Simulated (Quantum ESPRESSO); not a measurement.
# CuH2O2 (Spertiniite): parallel and opposed starts

Aim: find out which collinear order of CuH2O2 (Spertiniite) costs least.

Program: Quantum ESPRESSO 7.5. Level of theory: LDA with U = 6 eV on Cu d (ortho-atomic projectors); plane waves with GBRV 1.5 LDA potentials, no spin-orbit coupling. Results are calculated unless marked as measured.

Most raw output is cut from this account.

**1. Set-up**

The structure is orthorhombic, space group Cmc2_1 (No. 36). Conventional cell: a = 2.947 Å, b = 10.593 Å, c = 5.256 Å, α = 90.00°, β = 90.00°, γ = 90.00°. Nearest to Cu lie 5 O at 1.95 to 2.36 Å. H has 1 O at 1.00 Å nearest. H has 1 O at 1.07 Å nearest. Nearest to O lie 2 H at 1.00 to 1.92 Å and 2 Cu at 1.97 Å. Nearest to O lie 1 H at 1.07 Å and 3 Cu at 1.95 to 2.36 Å. Farther neighbours and most contacts between anions are not listed.

The cell comes from the Crystallography Open Database.

**2. Run 1 (ferro ++)**

The signs are those of the starting moments on the seeded atoms, the atoms that are given a moment.

pw.in

```
&CONTROL
  calculation = 'scf'
  prefix = 'pwscf'
  outdir = './tmp'
  pseudo_dir = './pseudo'
  disk_io = 'nowf'
/
&SYSTEM
  ibrav = 0
  nat = 10
  ntyp = 3
  ecutwfc = 40
  ecutrho = 280
  nbnd = 47
  occupations = 'smearing'
  smearing = 'fd'
  degauss = 0.00367493
  nspin = 2
  starting_magnetization(1) = 0.0526
  starting_magnetization(2) = 0
  starting_magnetization(3) = 0
/
&ELECTRONS
  conv_thr = 2d-08
  electron_maxstep = 150
  mixing_beta = 0.3
/
ATOMIC_SPECIES
Cu     63.5460 cu_lda_v1.2.uspp.F.UPF
H       1.0080 h_lda_v1.4.uspp.F.UPF
O      15.9990 o_lda_v1.2.uspp.F.UPF
CELL_PARAMETERS angstrom
   1.4735500000   -5.2965000000    0.0000000000
   1.4735500000    5.2965000000    0.0000000000
   0.0000000000    0.0000000000    5.2564000000
ATOMIC_POSITIONS crystal
Cu      0.8180000000    0.1820000000    0.2500000000
Cu      0.1820000000    0.8180000000    0.7500000000
H       0.4942000000    0.5058000000    0.4118000000
H       0.5058000000    0.4942000000    0.9118000000
H       0.0999000000    0.9001000000    0.1914000000
H       0.9001000000    0.0999000000    0.6914000000
O       0.4417000000    0.5583000000    0.2534000000
O       0.5583000000    0.4417000000    0.7534000000
O       0.2006000000    0.7994000000    0.1967000000
O       0.7994000000    0.2006000000    0.6967000000
K_POINTS automatic
8 8 4 0 0 0
HUBBARD {ortho-atomic}
U Cu-3d 6.0000
```

On the command line:

```console
$ OMP_NUM_THREADS=1 mpirun -n 4 pw.x -nk 4 -in pw.in > pw.out
```

Elapsed: 69 s, on 4 MPI ranks of AMD EPYC 9R14 (Zen 4), shared host; peak memory 0.76 GiB; 4.6 min of CPU time.

Spin moment in the atom's sphere by atom:

```csv
atom,spin moment in the atom's sphere (μB)
Cu1,0.725
Cu2,0.725
H3,0.000
H4,0.000
H5,0.004
H6,0.004
O7,0.062
O8,0.062
O9,0.059
O10,0.059
```

Read from the output:

```yaml
smearing_term_ts: 1.72e-7 eV
magnetization: 2 μB
absolute_magnetization: 2.132 μB
final_state: ferromagnetic
```

Spin density in the bc plane of the conventional cell at fractional x = 0.000, with atoms of Cu and H and O within 0.2 Å of it.

Ten even steps from '0' (-0.1 e/Å³) to '9' (2.4 e/Å³), each cell a mean:
```
000000000000000000000000000000
000000000000000000000000000000
000000000000000000000000210000
000000000000000000000001950000
000000000000000000000000000000
000000000000000000000000000000
000000000000000000000000000000
000000000000000000000000000000
000000000000000000000000000000
000002100000000000000000000000
000019500000000001000000000000
000000000000000000000000000000
000000000000000000000000000000
000000000000000000000000000000
```
Columns run along b (10.6 Å), rows up along c (5.3 Å), edges of the conventional cell, whose origin can differ from the input's. Atoms in or near the plane, at fractional coordinates: Cu at (0.18, 0.25), Cu at (0.82, 0.75), H at (0.51, 0.41), H at (0.49, 0.91), H at (0.90, 0.19), H at (0.10, 0.69), O at (0.56, 0.25), O at (0.44, 0.75), O at (0.80, 0.20), O at (0.20, 0.70).

Valence density in the bc plane of the conventional cell at fractional x = 0.000, with atoms of Cu and H and O within 0.2 Å of it. It is the smooth field of the valence electrons, not physical close to the nuclei.

Ten steps, logarithmic in the rise over the least value, from '0' (0 e/Å³) to '9' (58 e/Å³), each cell a mean:
```
000000000000012100000000000000
000000100001233200000002331000
000012321002454200000015873100
001234531002454200000026994100
001234541001343100000014652000
000113320000111000000001210000
000001100000000000000000000000
000000000000001210000000000000
000023310000001332100001100000
000268730000001344310013321000
000279840000001355310124542100
000146520000000233200024542200
000012100000000111000013321000
000000000000000000000001100000
```
Columns run along b (10.6 Å), rows up along c (5.3 Å), edges of the conventional cell, whose origin can differ from the input's. Atoms in or near the plane, at fractional coordinates: Cu at (0.18, 0.25), Cu at (0.82, 0.75), H at (0.51, 0.41), H at (0.49, 0.91), H at (0.90, 0.19), H at (0.10, 0.69), O at (0.56, 0.25), O at (0.44, 0.75), O at (0.80, 0.20), O at (0.20, 0.70).

**3. Start 2: antiferro +−**

Changes to pw.in since step 2:

```diff
@@ -10,6 +10,6 @@
   nat = 10
-  ntyp = 3
+  ntyp = 4
   ecutwfc = 40
   ecutrho = 280
-  nbnd = 47
+  nbnd = 46
   occupations = 'smearing'
@@ -19,4 +19,5 @@
   starting_magnetization(1) = 0.0526
-  starting_magnetization(2) = 0
+  starting_magnetization(2) = -0.0526
   starting_magnetization(3) = 0
+  starting_magnetization(4) = 0
 /
@@ -28,3 +29,4 @@
 ATOMIC_SPECIES
-Cu     63.5460 cu_lda_v1.2.uspp.F.UPF
+Cu1    63.5460 cu_lda_v1.2.uspp.F.UPF
+Cu2    63.5460 cu_lda_v1.2.uspp.F.UPF
 H       1.0080 h_lda_v1.4.uspp.F.UPF
@@ -36,4 +38,4 @@
 ATOMIC_POSITIONS crystal
-Cu      0.8180000000    0.1820000000    0.2500000000
-Cu      0.1820000000    0.8180000000    0.7500000000
+Cu1     0.8180000000    0.1820000000    0.2500000000
+Cu2     0.1820000000    0.8180000000    0.7500000000
 H       0.4942000000    0.5058000000    0.4118000000
@@ -49,2 +51,3 @@
 HUBBARD {ortho-atomic}
-U Cu-3d 6.0000
+U Cu1-3d 6.0000
+U Cu2-3d 6.0000
```

It took 74 s on 4 MPI ranks; peak memory 0.84 GiB.

Spin moment in the atom's sphere by atom:

```csv
atom,spin moment in the atom's sphere (μB)
Cu1,0.725
Cu2,-0.725
H3,0.000
H4,0.000
H5,0.004
H6,-0.004
O7,0.060
O8,-0.060
O9,0.062
O10,-0.062
```

This step gave:

- smearing term TS: 1.29e-7 eV
- magnetization: 0 μB
- absolute magnetization: 2.132 μB
- final state: antiferromagnetic

Spin density in the bc plane of the conventional cell at fractional x = 0.000, with atoms of Cu and H and O within 0.2 Å of it.

Ten even steps from '0' (-2.4 e/Å³) to '9' (2.4 e/Å³), each cell a mean:
```
444444444444444444444444444444
444444444444444444444444554444
444444444444444444444444344444
444444444444444444444444024444
444444444444444444444445555444
444444444444444444444444554444
444444444444444444444444444444
444444444444444444444444444444
444444444444444445544444444444
444456544444444555544455544444
444459754444444555554455554444
444444444444444555544455555544
444444444444444444444445444444
444444444444444444444444444444
```
Columns run along b (10.6 Å), rows up along c (5.3 Å), edges of the conventional cell, whose origin can differ from the input's. Atoms in or near the plane, at fractional coordinates: Cu at (0.18, 0.25), Cu at (0.82, 0.75), H at (0.51, 0.41), H at (0.49, 0.91), H at (0.90, 0.19), H at (0.10, 0.69), O at (0.56, 0.25), O at (0.44, 0.75), O at (0.80, 0.20), O at (0.20, 0.70).

Valence density in the bc plane of the conventional cell at fractional x = 0.000, with atoms of Cu and H and O within 0.2 Å of it. It is the smooth field of the valence electrons, not physical close to the nuclei.

Ten steps, logarithmic in the rise over the least value, from '_' (0 e/Å³) to '@' (58 e/Å³), each cell a mean:
```
__________________________..::..____________________________
____________..________..::----::______________::----..______
________..::--::..____::==++==::____________..++%%##--..____
____..::--==++--..____::==++==::____________::**@@@@==..____
____..::--==++==..____..--==--..____________..==**++::______
______....----::________......________________..::..________
__________....______________________________________________
____________________________..::..__________________________
________::----..____________..----::..________....__________
______::**%%##--____________..--====--..____..----::..______
______::##@@%%==____________..--++++--..__..::==++==::..____
______..==**++::______________::----::______::==++==::::____
________..::..________________......________..----::..______
______________________________________________....__________
```
Columns run along b (10.6 Å), rows up along c (5.3 Å), edges of the conventional cell, whose origin can differ from the input's. Atoms in or near the plane, at fractional coordinates: Cu at (0.18, 0.25), Cu at (0.82, 0.75), H at (0.51, 0.41), H at (0.49, 0.91), H at (0.90, 0.19), H at (0.10, 0.69), O at (0.56, 0.25), O at (0.44, 0.75), O at (0.80, 0.20), O at (0.20, 0.70).

**4. Ranking**

An order is kept where moments of 0.15 μB or more survive with the typed signs; meshes match where a doubled cell samples the same k points as the first cell.

Orders:

```csv
start,final state,typed order kept,energy over the lowest (meV a seeded atom),largest site moment (μB),net moment (μB a cell of the first run),mesh matched,CPU time (s)
ferro ++,ferromagnetic,yes,0,0.7254,2,yes,275.4
antiferro +-,antiferromagnetic,yes,0.4465,0.7254,0,yes,294.6
```

**5. The lowest state again, with its states saved**

pw.in

```
&CONTROL
  calculation = 'scf'
  prefix = 'pwscf'
  outdir = './tmp'
  pseudo_dir = './pseudo'
  disk_io = 'low'
/
&SYSTEM
  ibrav = 0
  celldm(1) = 8
  nat = 10
  ntyp = 3
  ecutwfc = 40
  ecutrho = 280
  nbnd = 51
  occupations = 'smearing'
  smearing = 'fd'
  degauss = 0.00367493
  nspin = 2
  starting_magnetization(1) = 0.0526
  starting_magnetization(2) = 0
  starting_magnetization(3) = 0
/
&ELECTRONS
  conv_thr = 2d-08
  electron_maxstep = 150
  mixing_beta = 0.3
/
ATOMIC_SPECIES
Cu     63.5460 cu_lda_v1.2.uspp.F.UPF
H       1.0080 h_lda_v1.4.uspp.F.UPF
O      15.9990 o_lda_v1.2.uspp.F.UPF
CELL_PARAMETERS alat
   0.3480757413678   -1.2511168023850    0.0000000000000
   0.3480757413678    1.2511168023850    0.0000000000000
   0.0000000000000    0.0000000000000    1.2416445501854
ATOMIC_POSITIONS crystal
Cu      0.8180000000    0.1820000000    0.2500000000
Cu      0.1820000000    0.8180000000    0.7500000000
H       0.4942000000    0.5058000000    0.4118000000
H       0.5058000000    0.4942000000    0.9118000000
H       0.0999000000    0.9001000000    0.1914000000
H       0.9001000000    0.0999000000    0.6914000000
O       0.4417000000    0.5583000000    0.2534000000
O       0.5583000000    0.4417000000    0.7534000000
O       0.2006000000    0.7994000000    0.1967000000
O       0.7994000000    0.2006000000    0.6967000000
K_POINTS automatic
8 8 4 0 0 0
HUBBARD {ortho-atomic}
U Cu-3d 6.0000
```

Wall time 76 s (4 MPI ranks); peak memory 0.79 GiB; 5.1 min of CPU time.

This step gave:

```yaml
smearing_term_ts: 1.72e-7 eV
magnetization: 2 μB
absolute_magnetization: 2.132 μB
final_state: ferromagnetic
largest_moment: 0.7254 μB
```

**6. Another way to count moments**

projwfc.x projects the saved states on orthogonalised atomic orbitals of the pseudopotential files.

Run time: 3 s. Hardware: 4 MPI ranks; peak memory 0.34 GiB; 12 s of CPU time.

```csv
atom,moment in the sphere (μB),Löwdin moment (μB),Löwdin charge (e)
Cu1,0.725,0.704,18.625
Cu2,0.725,0.704,18.625
H3,0.000,-0.002,0.623
H4,0.000,-0.002,0.623
H5,0.004,0.006,0.635
H6,0.004,0.006,0.635
O7,0.062,0.152,6.527
O8,0.062,0.152,6.527
O9,0.059,0.148,6.444
O10,0.059,0.148,6.444
```

**7. Occupations of the corrected shells in the lowest state**

Occupations of the Hubbard shells:

```csv
block,type,shell,spin,electrons,occupation numbers
1,Cu,3d,up,4.949,0.982 0.990 0.991 0.991 0.994
1,Cu,3d,down,4.237,0.294 0.978 0.988 0.988 0.988
2,Cu,3d,up,4.949,0.982 0.990 0.991 0.991 0.994
2,Cu,3d,down,4.237,0.294 0.978 0.988 0.988 0.988
```

**8. Outcome**

```json
{
  "lowest state found": "ferromagnetic (from ferro ++)",
  "largest site moment": "0.725 μB",
  "next state with moments": "antiferromagnetic, 0.446 meV a seeded atom higher"
}
```

**Reading.** The two lowest states lie so close that the mesh, the smearing, the functional or spin–orbit coupling could swap them. The largest moment reads 0.73 μB in the sphere and 0.70 μB by Löwdin projection; a site moment hangs on how space is shared out. Only these 2 starts were compared; other wavevectors, canted and longer-period orders were not.

[Logs and program files are shortened in this print: banners, set-up blocks, solver, clock and traceback lines can be left out without a mark of their own.]

[Logs are printed without paths, hosts, clocks, repeated set-up lines and the standing remarks that a program may print on its own settings, such as how far it seeks lower states.]

[Hosts, paths, dates, database ids (printed as entryN), source tags and the programs' standing remarks are cut or masked in the printed files.]

[Where a cell is said to come from a database of computed structures, the database is the Materials Project.]
